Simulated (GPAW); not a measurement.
# Optical spectrum of InF (model structure), level by level

Settings are changed, step by step, from a base run on InF (model structure). The structure is a model built here, which may or may not match a known phase. It was built so: All Cl replaced by F in the Cmcm structure of InCl. The cell given below was relaxed beforehand with the unnamed code.

Method: DFT, PBE, plane-wave PAW (GPAW data sets), scalar-relativistic, RPA, optical limit, in GPAW 26.7.0.

This is a report of a sequence of runs, with most program output left out.

## (1) Starting point

The structure is orthorhombic, space group Cmcm (No. 63). The conventional cell has a = 3.690 Å, b = 13.632 Å, c = 3.719 Å, α = 90.00°, β = 90.00°, γ = 90.00°. Nearest to In lie 1 F at 2.32 Å. Nearest to F lie 1 In at 2.32 Å. All Cl replaced by F in the Cmcm structure of InCl. Farther neighbours and most contacts between anions are not listed.

## (2) Ground state

The self-consistent density comes first; it also tells whether there is a gap, which decides the occupations and the need for a Drude term.

This step: DFT, PBE, plane-wave PAW (GPAW data sets), scalar-relativistic, ground state (GPAW 26.7.0).

The input, gs.py:

```python
from ase import Atoms
from ase.dft.bandgap import bandgap
from gpaw import GPAW, PW, FermiDirac

atoms = Atoms(['In', 'In', 'F', 'F'],
              cell=[[1.84507369, -6.81587962, 0.00000000],
                    [1.84507369, 6.81587962, 0.00000000],
                    [0.00000000, 0.00000000, 3.71922436]],
              scaled_positions=[[0.63548864, 0.36451136, 0.25000000],
                                [0.36451136, 0.63548864, 0.75000000],
                                [0.19425191, 0.80574809, 0.75000000],
                                [0.80574809, 0.19425191, 0.25000000]],
              pbc=[True, True, True])
atoms.calc = GPAW(mode=PW(500), xc='PBE', kpts={'size': (6, 6, 6), 'gamma': True},
                  occupations=FermiDirac(0.05), maxiter=150, txt='gs.txt')
print('energy (eV)', atoms.get_potential_energy())
print('Fermi level (eV)', atoms.calc.get_fermi_level())
print('valence electrons', atoms.calc.get_number_of_electrons())
print('gap (eV)', bandgap(atoms.calc, output=None)[0])
print('direct gap (eV)', bandgap(atoms.calc, direct=True, output=None)[0])
atoms.calc.write('gs.gpw')
```

On the command line:

```bash
OMP_NUM_THREADS=1 python gs.py
```

It took 81 s on 1 thread of Arm Neoverse V2, shared host; peak memory 0.27 GiB.

Numbers from this step:

- energy: -15.39 eV
- Fermi energy: 3.178 eV
- gap on the k-mesh: 1.549 eV
- direct gap on the mesh: 1.550 eV
- electrons: 40

There is a gap, 1.55 eV on this mesh (points off the mesh can give less), so no carriers' term is needed.

## (3) Bands for the response

At the fixed density, many empty bands are solved on the mesh of the response, since the spectrum sums over them.

This step: DFT, PBE, plane-wave PAW (GPAW data sets), scalar-relativistic, bands at fixed density (GPAW 26.7.0).

The input, nscf.py:

```python
from ase.dft.bandgap import bandgap
from gpaw import GPAW, FermiDirac

calc = GPAW('gs.gpw').fixed_density(kpts={'size': (8, 8, 8), 'gamma': True}, nbands=42, convergence={'bands': 36},
                                    occupations=FermiDirac(0.001), txt='nscf.txt')
print('gap (eV)', bandgap(calc, output=None)[0])
print('direct gap (eV)', bandgap(calc, direct=True, output=None)[0])
calc.write('full.gpw', mode='all')
```

On the command line:

```bash
OMP_NUM_THREADS=1 python nscf.py
```

Wall time 6.1 min (1 thread); peak memory 0.52 GiB.

Read-outs, printed or worked out from the files:

* gap on the k-mesh: 1.518 eV
* direct gap on the mesh: 1.531 eV

## (4) Dielectric function, RPA

Local fields let the induced charge screen the field inside the cell, which as a rule lowers ε, most along directions where the density is uneven.

This step: DFT, PBE, plane-wave PAW (GPAW data sets), scalar-relativistic, RPA, optical limit (GPAW 26.7.0).

The input, df.py:

```python
from gpaw.response.df import DielectricFunction

df = DielectricFunction('full.gpw', frequencies={'type': 'nonlinear', 'domega0': 0.03, 'omega2': 8},
                        ecut=30,
                        eta=0.15,
                        nbands=36,
                        txt='df.txt')
for direction in ['x', 'y', 'z']:
    df.get_dielectric_function(xc='RPA', direction=direction, filename=f'df_{direction}.csv')
```

On the command line:

```bash
OMP_NUM_THREADS=1 python df.py
```

Elapsed: 62 s, on 1 thread; peak memory 0.32 GiB.

Read-outs, printed or worked out from the files:

```
electronic dielectric constant ε∞, mean over x, y and z (by symmetry where fewer were run) : 4.588
```

The Im ε has structure finer than the step of the table below, so its rows give means over 0.5 eV, whole bins alone (the curve runs from 0 to 11.9 eV). Peaks (eV: height): E ∥ x 2.94: 4.84, 4.07: 6.62, 4.61: 6.16, 5.87: 3.32; E ∥ y 3.85: 6.26; E ∥ z 3.38: 7.32, 5.12: 5.01.

Sum at mesh points, not converged in k; values under the direct gap are tails of Lorentzian lines. Im ε against photon energy; means over each step:

```
photon energy (eV)   E ∥ x   E ∥ y   E ∥ z
               0.5  0.0355  0.0332  0.0373
               1.0  0.0833  0.0864  0.0861
               1.5   0.176   0.310   0.171
               2.0   0.441   0.512   0.389
               2.5    2.45    1.13    1.80
               3.0    4.59    2.58    6.23
               3.5    4.35    5.05    6.56
               4.0    6.08    5.79    5.74
               4.5    5.44    4.92    3.31
               5.0    2.56    5.19    4.48
               5.5    2.42    3.88    2.57
               6.0    3.19    2.72    2.10
               6.5    2.50    2.79    2.28
               7.0    1.67    2.50    2.07
               7.5    1.54    1.70    1.95
               8.0    1.99    1.47    1.87
               8.5    1.87    1.33    1.74
               9.0    1.79    1.16    1.48
               9.5    1.48   0.942    1.09
              10.0    1.09   0.817    1.06
              10.5    1.10   0.764    1.12
              11.0   0.957   0.754   0.978
              11.5   0.750   0.902   0.834
```

## (5) Scissors of 1 eV

A scissors shift moves all empty bands up rigidly, as a cheap stand-in for the quasiparticle correction.

Changes to df.py since step 4:

```diff
@@ -6,4 +6,5 @@
                         nbands=36,
+                        eshift=1,
                         txt='df.txt')
-for direction in ['x', 'y', 'z']:
+for direction in ['x']:
     df.get_dielectric_function(xc='RPA', direction=direction, filename=f'df_{direction}.csv')
```

On the command line:

```bash
OMP_NUM_THREADS=1 python df.py
```

Wall time 62 s (1 thread); peak memory 0.32 GiB.

Read-outs, printed or worked out from the files:

```
electronic dielectric constant ε∞ along x : 3.959
```

The Im ε has structure finer than the step of the table below, so its rows give means over 0.5 eV, whole bins alone (the curve runs from 0 to 11.9 eV). Peaks (eV: height): base run 2.94: 4.84, 4.07: 6.62, 4.61: 6.16, 5.87: 3.32; scissors of 1 eV 3.94: 4.88, 5.03: 6.72, 5.61: 6.30, 6.87: 3.37.

The runs together. Table of Im ε by photon energy; means over each step:

```
photon energy (eV)  base run  scissors of 1 eV
               0.5    0.0355            0.0165
               1.0    0.0833            0.0356
               1.5     0.176            0.0615
               2.0     0.441             0.103
               2.5      2.45             0.192
               3.0      4.59             0.457
               3.5      4.35              2.48
               4.0      6.08              4.63
               4.5      5.44              4.39
               5.0      2.56              6.17
               5.5      2.42              5.57
               6.0      3.19              2.65
               6.5      2.50              2.46
               7.0      1.67              3.25
               7.5      1.54              2.55
               8.0      1.99              1.69
               8.5      1.87              1.56
               9.0      1.79              2.02
               9.5      1.48              1.91
              10.0      1.09              1.82
              10.5      1.10              1.51
              11.0     0.957              1.11
              11.5     0.750              1.12
```

ε∞ along x goes from 4.57 to 3.96, at about the same cost with the bands' step included (this step alone took 62 s, against 62 s). The two runs hold different numbers of directions, so their times don't compare closely.

## (6) ALDA kernel

The adiabatic LDA kernel adds short-range exchange and correlation to the response; in crystals it binds no excitons.

This step: DFT, PBE, plane-wave PAW (GPAW data sets), scalar-relativistic, linear-response TDDFT with the ALDA kernel, optical limit (GPAW 26.7.0).

The input, df.py:

```python
from gpaw.response.df import DielectricFunction

df = DielectricFunction('full.gpw', frequencies={'type': 'nonlinear', 'domega0': 0.03, 'omega2': 8},
                        ecut=30,
                        eta=0.15,
                        nbands=36,
                        txt='df.txt')
for direction in ['x']:
    df.get_dielectric_function(xc='ALDA', direction=direction, filename=f'df_{direction}.csv')
```

On the command line:

```bash
OMP_NUM_THREADS=1 python df.py
```

Run time: 68 s. Hardware: 1 thread; peak memory 0.58 GiB.

Read-outs, printed or worked out from the files:

| Item | Value |
| --- | --- |
| electronic dielectric constant ε∞ along x | 4.908 |

The Im ε has structure finer than the step of the table below, so its rows give means over 0.25 eV, whole bins alone (the curve runs from 0 to 11.9 eV). Peaks (eV: height): base run 2.938: 4.84, 4.068: 6.62, 4.607: 6.16, 5.867: 3.32; ALDA kernel 3.936: 7.63, 5.816: 3.54.

The runs together. Im ε against photon energy; means over each step:

```
photon energy (eV)  base run  ALDA kernel
              0.25    0.0170       0.0194
              0.50    0.0352       0.0402
              0.75    0.0561       0.0642
              1.00    0.0822       0.0941
              1.25     0.117        0.134
              1.50     0.172        0.197
              1.75     0.256        0.294
              2.00     0.410        0.472
              2.25     0.856        0.986
              2.50      2.40         2.75
              2.75      4.32         5.01
              3.00      4.66         5.44
              3.25      4.42         5.21
              3.50      4.06         4.95
              3.75      5.29         6.71
              4.00      6.43         7.46
              4.25      5.37         5.82
              4.50      5.63         6.00
              4.75      4.61         4.22
              5.00      2.31         2.19
              5.25      1.93         1.99
              5.50      2.40         2.58
              5.75      3.06         3.32
              6.00      3.24         3.33
              6.25      2.95         2.87
              6.50      2.52         2.39
              6.75      2.00         1.97
              7.00      1.63         1.66
              7.25      1.50         1.56
              7.50      1.48         1.61
              7.75      1.80         2.01
              8.00      2.01         2.18
              8.25      2.03         2.09
              8.50      1.84         1.90
              8.75      1.85         1.87
              9.00      1.79         1.74
              9.25      1.64         1.54
              9.50      1.46         1.33
              9.75      1.33         1.19
             10.00      1.05        0.969
             10.25      1.04        0.979
             10.50      1.13         1.07
             10.75      1.08         1.03
             11.00     0.949        0.905
             11.25     0.830        0.780
             11.50     0.761        0.720
```

ε∞ along x goes from 4.57 to 4.91, at about the same cost with the bands' step included (this step alone took 68 s, against 62 s). The two runs hold different numbers of directions, so their times don't compare closely.

## (7) Another setting tried

In this try the input is made faulty on purpose, to show what that does.

This step: DFT, PBE, plane-wave PAW (GPAW data sets), scalar-relativistic, RPA, optical limit (GPAW 26.7.0).

The input, df.py:

```python
from gpaw.response.df import DielectricFunction

df = DielectricFunction('full.gpw', frequencies={'type': 'nonlinear', 'domega0': 0.03, 'omega2': 8},
                        ecut=30,
                        eta=0.15,
                        nbands=96,
                        txt='df.txt')
for direction in ['x']:
    df.get_dielectric_function(xc='RPA', direction=direction, filename=f'df_{direction}.csv')
```

On the command line:

```bash
OMP_NUM_THREADS=1 python df.py
```

It took 1.1 s on 1 thread; peak memory 0.16 GiB.

The run ended with an error.

The fault put into the input: more bands than the ground-state file holds.

The cure is to go back to the base run's input.

## (8) Bootstrap kernel with scissors of 2 eV

The bootstrap kernel takes its long-range strength from the dielectric function itself, with no typed parameter.

This step: DFT, PBE, plane-wave PAW (GPAW data sets), scalar-relativistic, linear-response TDDFT with the bootstrap kernel, optical limit (GPAW 26.7.0).

The input, df.py:

```python
from gpaw.response.df import DielectricFunction

df = DielectricFunction('full.gpw', frequencies={'type': 'nonlinear', 'domega0': 0.03, 'omega2': 8},
                        ecut=30,
                        eta=0.15,
                        nbands=36,
                        eshift=2,
                        txt='df.txt')
for direction in ['x']:
    df.get_dielectric_function(xc='Bootstrap', direction=direction, filename=f'df_{direction}.csv')
```

On the command line:

```bash
OMP_NUM_THREADS=1 python df.py
```

The job ended after 64 s (1 thread; peak memory 0.32 GiB).

Read-outs, printed or worked out from the files:

| Item | Value |
| --- | --- |
| electronic dielectric constant ε∞ along x | 4.209 |

[end of part 1 of 2]

[Machine, clock and banner lines and Python warnings are left out of the logs.]

[Logs are printed without paths, hosts, clocks, repeated set-up lines and the standing remarks that a program may print on its own settings, such as how far it seeks lower states.]

[Hosts, paths, dates, database ids (printed as entryN), source tags and the programs' standing remarks are cut or masked in the printed files.]
